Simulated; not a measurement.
# How fast states decay through LiCl

How good a tunnel barrier is LiCl, and along which direction does it leak most?

Calculated with an electronic-structure code; PBE DFT, plane waves, PAW files, in the first sound run; inputs show where later runs differ.

## (1) Starting point

The structure is hexagonal, space group P6_3mc (No. 186). Conventional cell: a = 3.925 Å, b = 3.925 Å, c = 6.357 Å, α = 90.00°, β = 90.00°, γ = 120.00°. Nearest to Li lie 4 Cl at 2.40 Å. Nearest to Cl lie 4 Li at 2.40 Å. Farther neighbours and most contacts between anions are not listed.

Coordinates:

```cif
data_structure
_symmetry_space_group_name_H-M 'P6_3mc'
_symmetry_Int_Tables_number 186
_cell_length_a 3.9249
_cell_length_b 3.9249
_cell_length_c 6.3572
_cell_angle_alpha 90.000
_cell_angle_beta 90.000
_cell_angle_gamma 120.000
_cell_volume 84.81
loop_
_atom_site_label
_atom_site_type_symbol
_atom_site_symmetry_multiplicity
_atom_site_Wyckoff_symbol
_atom_site_fract_x
_atom_site_fract_y
_atom_site_fract_z
_atom_site_occupancy
Li1 Li 2 b 0.66667 0.33333 0.87602 1
Cl1 Cl 2 b 0.66667 0.33333 0.49898 1
```

## (2) The bulk crystal and its band edges

The energy window and the wavevectors of the next steps follow from the band edges, so these are searched first, off the mesh as well.

input.yaml reads:

```yaml
crystal:
  lattice:
    - [3.9248822083, 0.0, 0.0]
    - [-1.9624411042, 3.3990476993, 0.0]
    - [0.0, 0.0, 6.357161]
  atoms:
    - { symbol: Li, position: [0.6666666667, 0.3333333333, 0.876017] }
    - { symbol: Li, position: [0.3333333333, 0.6666666667, 0.376017] }
    - { symbol: Cl, position: [0.6666666667, 0.3333333333, 0.498984] }
    - { symbol: Cl, position: [0.3333333333, 0.6666666667, 0.998984] }
kpoints:
  mp_grid: { grid: [7, 7, 4] }
  band_path: { path: [VBM, CBM], npoints: 30 }
scf:
  occupations: { method: fixed }
hamiltonian:
  xc: pbe
output:
  eigenvalues: true
```

Launch:

```
$ dft run input.yaml --threads 2 --pin off --max-ram 4096MiB --backend cpu --events-out ev --progress --plain --runs-dir out
```

Numbers of over 12 decimals in the logs are rounded to 6 here.

The log of the run:

```text
Engine: dft, x86_64-unknown-linux-gnu
Pseudopotentials: kind: paw
Pseudopotential: Li, paw, valence charge 3, recommended cutoff 420 eV (normal), Li.paw
Pseudopotential: Cl, paw, valence charge 7, recommended cutoff 420 eV (normal), Cl.paw
Functional definition: PBE
  parameter kappa = 0.804
  parameter beta = 0.066725
  exchange = pbe_x(kappa = kappa, mu = beta*pi^2/3)
  correlation = pbe_c(beta = beta)
Crystal: 4 atoms, lattice volume = 84.810 Å³
Basis set: ecut = 420 eV, 1701 PW (Γ)
Bands: 14, of which v1, the nominal top of the filled ones, is band 10 counted from 1 (9 counted from 0)
Symmetry: 12 space group operations
Space group: P63mc (ITA 186), of the structure as read, at distance tolerance 4.4e-5 Å
k-points: 24 of 196 (time reversal used)
Non-local potential: Li, projectors of the file, l = 0: 3, l = 1: 2, l = 2: 1
Non-local potential: Cl, projectors of the file, l = 0: 2, l = 1: 2, l = 2: 2
PAW form: soft (Blöchl's): semilocal exchange-correlation on the pseudo side does not see the compensation charge
PAW one-centre angular grid: Li, 110 points (default); XC on 64 Gauss nodes
PAW one-centre angular grid: Cl, 110 points (default); XC on 64 Gauss nodes
Initial density: superposition of atomic densities (neutral atoms: chi_scale 0, normalization atom), corrected by the library's trained network
Initial wavefunctions: pseudopotential atomic-orbital guess
Functional: x = pbe(κ = 0.804, μ = 0.219515), c = pbe(β = 0.066725)
SCF iter   1: F=—  HF=-2575.770496 eV  |F-HF|=—  |Δ(HF+E_count)|=         —  Δρ=3.16e-4  dr2=5.01e-5  ethr=1.77e-3  ⟨swp⟩=4.5  Hψ=1630  notcnv=0  defer=44
preconditioner: auto → Resta (q_TF=auto, 2.144 Å⁻¹)  ε∞=2.7  [insulator: Δε(μ)=5.941 eV  Ē_g=12.547 eV  n_scr=22 (ndim 8)  ℏωp=16.1 eV  f_vac=0.050  ε∞_Penn≈2.7]
SCF iter   2: F=—  HF=-2575.769988 eV  |F-HF|=—  |Δ(HF+E_count)|=   5.08e-4  Δρ=2.35e-4  dr2=6.62e-5  ethr=2.51e-7  ⟨swp⟩=2.2  Hψ=824  notcnv=0  defer=48
SCF iter   3: F=—  HF=-2575.769974 eV  |F-HF|=—  |Δ(HF+E_count)|=   1.37e-5  Δρ=1.27e-4  dr2=2.01e-5  ethr=2.51e-7  ⟨swp⟩=2.2  Hψ=526  notcnv=0  defer=48
SCF iter   4: F=—  HF=-2575.769987 eV  |F-HF|=—  |Δ(HF+E_count)|=   1.23e-5  Δρ=6.40e-5  dr2=3.57e-6  ethr=1.01e-7  ⟨swp⟩=2.0  Hψ=576  notcnv=0  defer=48
SCF iter   5: F=—  HF=-2575.769986 eV  |F-HF|=—  |Δ(HF+E_count)|=   3.13e-7  Δρ=2.69e-5  dr2=6.62e-7  ethr=1.78e-8  ⟨swp⟩=2.7  Hψ=463  notcnv=0  defer=48
SCF iter   6: F=-2575.769986 eV  HF=-2575.769986 eV  |F-HF|=3.77e-8  |Δ(HF+E_count)|=   1.44e-7  Δρ=7.35e-6  dr2=5.08e-8  ethr=5.00e-10  ⟨swp⟩=5.5  Hψ=1704  notcnv=0
SCF 1 converged in 6 iterations: F = -2575.769986 eV  dr2 = 5.08e-8
  greatest PAW one-centre occupation: 1.000 electrons in one spin orbital (limit 2), on the Li atom at site 1 (counted from 0), in its partial waves of l = 0
NSCF: frozen V_eff on 28 k-points
NSCF: frozen V_eff on 28 k-points
[...]
SCF converged after 6 iterations
Free energy (F): -2575.769986 eV
Harris-Foulkes:  -2575.769986 eV  (|F-HF|=3.77e-8)
Internal energy: -2575.769986 eV  (E = F + TS)
E sigma→0 (E₀):  -2575.769986 eV
Fermi energy:    -0.448627 eV
--- Per-component energies (eV) ---
  E_band       = -240.571058
  E_kinetic    = 366.986895
  E_local      = -808.786905  (includes V_loc(G=0)·N_el)
  E_nonlocal   = -9.396572
  E_hartree    = 251.615771
  E_xc         = -236.810866
  E_vxc        = -273.048205  (∫ρ·V_xc dr)
  E_paw        = -1360.954244  (= ΣΔE_a)
  E_vpaw       = -19.553467  (= ΣTr[D̂ρ^β])
  E_aug_tail   = 0.000202  (compensation charges beyond the density's cutoff)
  E_ewald      = -778.424267
  E_smearing   = -0.000000  (= −TS)
  E_closure    = 0.000000  (closes the sum)
  Σ components = -2575.769986   (vs F -2575.769986, Δ=0.00e0)
--- Band table (eV; the first three rows and the last of 24) ---
  k-point 0: bands = [... 6 lower, -0.7680, -0.4674, -0.4674, -0.4486, 5.4867, 7.7068, 9.5109, 9.5109]
  k-point 1: bands = [... 6 lower, -0.7254, -0.7254, -0.5129, -0.5129, 5.8978, 7.4811, 9.5265, 9.5265]
  k-point 2: bands = [... 6 lower, -0.6206, -0.6206, -0.6206, -0.6206, 6.7735, 6.7735, 9.6949, 9.6949]
  k-point 23: bands = [... 6 lower, -1.6038, -1.6038, -0.8510, -0.8510, 7.8540, 7.8540, 8.8015, 8.8015]
```

It took 14 s on 2 threads of AMD EPYC 7R43, shared host; peak memory 0.37 GiB; 14 s of CPU time.

Reading the cycles: dr2 is the Hartree energy of the density residual (eV), the measure of convergence; HF is the Harris–Foulkes estimate of the energy, which meets the free energy F at convergence.

This step gave:

| Item | Value |
| --- | --- |
| free energy | -2575.7700 eV |
| Fermi energy | -0.4486 eV |
| gap on the k-mesh | 5.935 eV |
| gap on path | 5.935 eV, by band count; negative where bands overlap |
| direct gap on path | 5.935 eV |
| edge places on path | 0, 0 1/A along the path |

Levels at VBM (eV): -1.95, -0.32, -0.32, -0.02, -0.02, 0.00, 5.94.

The searched edges give 5.94 eV, as on the mesh.

## (3) Complex bands, plane (100), k-mesh 7×4×7

This step: PBE DFT, plane waves, PAW files; complex bands by layer matching along the plane's normal.

The same crystal is laid in a cell whose first two vectors span the (100) plane (indices of the standard conventional cell, whose axes can be ordered otherwise than in the bulk input). At fixed energy and wavevector in the plane the solver finds all kz, real and complex. A few wavevectors are listed, (0, 0) and (0.5, 0) in units of the plane's reciprocal vectors; the slowest state needn't be among them.

input.yaml reads:

```yaml
crystal:
  lattice:
    - [3.9248822083, 0.0, 0.0]
    - [0.0, 6.357161, 0.0]
    - [-1.9624411042, 0.0, 3.3990476993]
  atoms:
    - { symbol: Li, position: [0.3333333333, 0.123983, 0.6666666667] }
    - { symbol: Li, position: [0.6666666667, 0.623983, 0.3333333333] }
    - { symbol: Cl, position: [0.3333333333, 0.501016, 0.6666666667] }
    - { symbol: Cl, position: [0.6666666667, 0.001016, 0.3333333333] }
kpoints:
  mp_grid: { grid: [7, 4, 7] }
scf:
  occupations: { method: fixed }
hamiltonian:
  xc: pbe
output:
  eigenvalues: true
  transmission:
    leads: [[0, 0]]
    kpoints: [[0.0, 0.0], [0.5, 0.0]]
    e_range: [-1.0, 6.94]
    de: 0.2
```

The log of the run:

```text
[...]
Crystal: 4 atoms, lattice volume = 84.810 Å³
Basis set: ecut = 420 eV, 1701 PW (Γ)
Bands: 14, of which v1, the nominal top of the filled ones, is band 10 counted from 1 (9 counted from 0)
Symmetry: 12 space group operations
[...]
k-points: 24 of 196 (time reversal used)
[...]
SCF iter   1: F=—  HF=-2575.770497 eV  |F-HF|=—  |Δ(HF+E_count)|=         —  Δρ=3.17e-4  dr2=5.11e-5  ethr=1.77e-3  ⟨swp⟩=4.5  Hψ=1644  notcnv=0  defer=44
[...]
SCF iter   6: F=-2575.769986 eV  HF=-2575.769986 eV  |F-HF|=3.64e-8  |Δ(HF+E_count)|=   1.42e-7  Δρ=7.25e-6  dr2=4.91e-8  ethr=5.00e-10  ⟨swp⟩=5.4  Hψ=1703  notcnv=0
SCF 1 converged in 6 iterations: F = -2575.769986 eV  dr2 = 4.91e-8
[...]
transmission: 5 of 10 steps passed
transmission: 10 of 10 steps passed
SCF converged after 6 iterations
Free energy (F): -2575.769986 eV
[...]
Internal energy: -2575.769986 eV  (E = F + TS)
E sigma→0 (E₀):  -2575.769986 eV
Fermi energy:    -0.448619 eV
[...]
--- Band table (eV; the first three rows and the last of 24) ---
  k-point 0: bands = [... 6 lower, -0.7680, -0.4673, -0.4673, -0.4486, 5.4867, 7.7068, 9.5109, 9.5109]
  k-point 1: bands = [... 6 lower, -0.8785, -0.7834, -0.5133, -0.5043, 5.9363, 8.1330, 9.3577, 9.6221]
  k-point 2: bands = [... 6 lower, -1.3446, -1.0955, -0.6755, -0.6291, 6.8014, 8.3852, 8.5325, 9.9302]
  k-point 23: bands = [... 6 lower, -1.6038, -1.6038, -0.8510, -0.8510, 7.8540, 7.8540, 8.8015, 8.8015]
--- Transmission ---
  basis      : 221 plane waves across, 5 finite elements along
  points     : 2, as listed
  energies   : 40 from -1.000000 to 6.800000 eV about the Fermi level, 0.200000 eV apart; the leads are filled to 2.967659 eV, and channels, transmission and decay are at 3.000000 eV
  crystal 0  : Li2Cl2, at the sites [0, 0], period 3.3990 Å: whole cells are its period
    offset         : up to 0.0000 Å between an atom of the period and one for which it stands
    channels       : 0.000000e0 a spin
    conductance    : none, the energies end too early or step too widely for 300 K: set another output.transmission.e_range or a lower de, or, where they end at an eighth of basis.ecutwfc, a higher one
    slowest decay  : 0.4403 /Å at (0.0000, 0.0000)
```

The job ended after 57 s (2 threads; peak memory 0.62 GiB).

Numbers from this step:

```
level to which the leads are filled                       : 2.968 eV from the Fermi level
decay constant at the filling level, zone centre          : 0.4403 Å⁻¹
decay constant at the filling level, slowest listed point : 0.4403 Å⁻¹
```

K parallel (0, 0); values up to 1.5 1/Å, a degenerate pair printed once or twice; energies at which all values exceed this have no row. Im kz of the slowest decaying states against energy, zero at the highest filled level on the SCF mesh:

```
energy (eV)  decay 1 (Å⁻¹)  decay 2 (Å⁻¹)  decay 3 (Å⁻¹)  decay 4 (Å⁻¹)
      -1.00          0.118          0.363          0.751           1.43
      -0.60          0.104          0.543           1.38              -
      -0.40          0.346           1.35              -              -
       0.00        0.00328         0.0578          0.174          0.257
       0.20          0.193          0.318          0.448          0.521
       0.60          0.300          0.403          0.600          0.965
       0.80          0.333          0.433          0.645           1.07
       1.20          0.379          0.480          0.707           1.05
       1.40          0.396          0.498          0.729           1.05
       1.80          0.420          0.525          0.761           1.05
       2.20          0.434          0.544          0.782          0.994
       2.40          0.438          0.551          0.790          0.941
       2.80          0.441          0.559          0.799          0.884
       3.00          0.440          0.562          0.802          0.862
       3.40          0.433          0.563          0.804          0.824
       3.60          0.427          0.561          0.803          0.807
       4.00          0.409          0.555          0.772          0.798
       4.40          0.383          0.545          0.738          0.790
       4.60          0.365          0.539          0.720          0.785
       5.00          0.321          0.522          0.683          0.772
       5.20          0.291          0.512          0.664          0.765
       5.60          0.206          0.489          0.623          0.742
       5.80          0.134          0.476          0.601          0.726
       6.20          0.445          0.554          0.698          0.735
       6.40          0.427          0.529          0.683          0.726
       6.80          0.385          0.474          0.641          0.652
```

K parallel (0.5, 0); values up to 1.5 1/Å, a degenerate pair printed once or twice; energies at which all values exceed this have no row. Table of Im kz of the slowest decaying states by energy, zero at the highest filled level on the SCF mesh:

```csv
energy (eV),decay 1 (Å⁻¹),decay 2 (Å⁻¹),decay 3 (Å⁻¹),decay 4 (Å⁻¹)
-1.00,0.186,0.275,-,-
-0.60,0.293,-,-,-
-0.40,0.384,0.385,-,-
0.00,0.295,0.474,0.637,-
0.20,0.366,0.503,0.694,-
0.60,0.454,0.545,0.766,-
0.80,0.484,0.560,0.790,-
1.20,0.528,0.582,0.823,-
1.40,0.545,0.590,0.834,-
1.80,0.569,0.600,0.849,-
2.20,0.585,0.605,0.856,-
2.40,0.591,0.605,0.857,-
2.80,0.600,0.855,-,-
3.00,0.599,0.853,-,-
3.40,0.595,0.844,-,-
3.60,0.591,0.838,-,-
4.00,0.580,0.824,1.47,-
4.40,0.566,0.806,1.43,-
4.60,0.558,0.796,1.41,-
5.00,0.538,0.772,1.37,-
5.20,0.526,0.759,1.35,1.49
5.60,0.500,0.730,1.30,1.45
5.80,0.485,0.713,1.28,1.43
6.20,0.450,0.676,1.24,1.38
6.40,0.429,0.655,1.21,1.36
6.80,0.381,0.607,1.16,1.31
```

At the listed wavevectors the last open channel is at -0.20 eV and the next at +6.00 eV on the grid. At +3.00 eV, the grid energy nearest the filling level (the middle of the gap on the SCF mesh), the slowest state at the listed wavevectors decays with κ = 0.440 Å⁻¹, its amplitude falling by e over 2.3 Å. Through 1 nm of this crystal that state's transmission falls by exp(−2 × 0.440 Å⁻¹ × 10 Å) = 1.5e-4.

## (4) Decay over the two-dimensional zone

The listed points could miss the slowest state, so one energy near mid-gap is solved on a mesh of 20×10.

input.yaml, as its differences from that of step 3:

```diff
@@ -18,6 +18,2 @@
   eigenvalues: true
-  transmission:
-    leads: [[0, 0]]
-    kpoints: [[0.0, 0.0], [0.5, 0.0]]
-    e_range: [-1.0, 6.94]
-    de: 0.2
+  transmission: { leads: [[0, 0]], kmesh: [20, 10], e_range: [2.97, 2.98], de: 0.05 }
```

The log of the run:

```text
[...]
Crystal: 4 atoms, lattice volume = 84.810 Å³
Basis set: ecut = 420 eV, 1701 PW (Γ)
Bands: 14, of which v1, the nominal top of the filled ones, is band 10 counted from 1 (9 counted from 0)
Symmetry: 12 space group operations
[...]
k-points: 24 of 196 (time reversal used)
[...]
SCF iter   1: F=—  HF=-2575.770497 eV  |F-HF|=—  |Δ(HF+E_count)|=         —  Δρ=3.17e-4  dr2=5.11e-5  ethr=1.77e-3  ⟨swp⟩=4.5  Hψ=1644  notcnv=0  defer=44
[...]
SCF iter   6: F=-2575.769986 eV  HF=-2575.769986 eV  |F-HF|=3.64e-8  |Δ(HF+E_count)|=   1.42e-7  Δρ=7.25e-6  dr2=4.91e-8  ethr=5.00e-10  ⟨swp⟩=5.4  Hψ=1703  notcnv=0
SCF 1 converged in 6 iterations: F = -2575.769986 eV  dr2 = 4.91e-8
[...]
transmission: 40 of 330 steps passed
transmission: 80 of 330 steps passed
[...]
transmission: 330 of 330 steps passed
SCF converged after 6 iterations
Free energy (F): -2575.769986 eV
[...]
Internal energy: -2575.769986 eV  (E = F + TS)
E sigma→0 (E₀):  -2575.769986 eV
Fermi energy:    -0.448619 eV
[...]
--- Band table (eV; the first three rows and the last of 24) ---
  k-point 0: bands = [... 6 lower, -0.7680, -0.4673, -0.4673, -0.4486, 5.4867, 7.7068, 9.5109, 9.5109]
  k-point 1: bands = [... 6 lower, -0.8785, -0.7834, -0.5133, -0.5043, 5.9363, 8.1330, 9.3577, 9.6221]
  k-point 2: bands = [... 6 lower, -1.3446, -1.0955, -0.6755, -0.6291, 6.8014, 8.3852, 8.5325, 9.9302]
  k-point 23: bands = [... 6 lower, -1.6038, -1.6038, -0.8510, -0.8510, 7.8540, 7.8540, 8.8015, 8.8015]
--- Transmission ---
  basis      : 221 plane waves across, 5 finite elements along
  points     : 66, standing for a mesh of 20 x 10
  energies   : 1 from 2.970000 to 2.970000 eV about the Fermi level; the leads are filled to 2.967659 eV, and channels, transmission and decay are at 2.970000 eV
  crystal 0  : Li2Cl2, at the sites [0, 0], period 3.3990 Å: whole cells are its period
[...]
channels       : 0.000000e0 a spin
    conductance    : none, crystal 0 has no channel at the energies, or these end too early or step too widely for 300 K: set another output.transmission.e_range or a lower de, or, where they end at an eighth of basis.ecutwfc, a higher one
    slowest decay  : 0.4405 /Å at (0.0000, 0.0000)
```

Run time: 2.3 min. Hardware: 2 threads; peak memory 0.59 GiB; 2.9 min of CPU time.

Numbers from this step:

```yaml
least_decay_constant_on_the_mesh: 0.4405 Å⁻¹
```

Slowest decay constant (1/Å; 0 where a channel is open) over k1 and k2. At 2.9700 eV from the Fermi level.

Ten even steps from '_' (0.441) to '@' (0.646):
```
########%%%%@@@@**==--==**@@@@%%%%######
##########%%%%@@++--::--++@@%%%%########
##########%%%%%%--......--%%%%%%########
########%%%%%%%%::______::%%%%%%%%######
########%%%%%%**::______::**%%%%%%######
########%%%%%%%%::______::%%%%%%%%######
##########%%%%%%--......--%%%%%%########
##########%%%%@@++--::--++@@%%%%########
########%%%%@@@@**==--==**@@@@%%%%######
######%%%%%%@@@@%%++==++%%@@@@%%%%%%####
```
Columns: k1 (b1) from -0.5 to 0.45; rows upwards: k2 (b2) from -0.5 to 0.4.

The least value on the mesh is 0.441 Å⁻¹ at +2.97 eV. At that energy the listed points give about 0.440 Å⁻¹ by interpolation, so the mesh holds no clearly slower state.

(Continued in part 2 of 2.)

[Logs are printed without paths, hosts, clocks, repeated set-up lines and the standing remarks that a program may print on its own settings, such as how far it seeks lower states.]

[Hosts, paths, dates, database ids (printed as entryN), source tags and the programs' standing remarks are cut or masked in the printed files.]
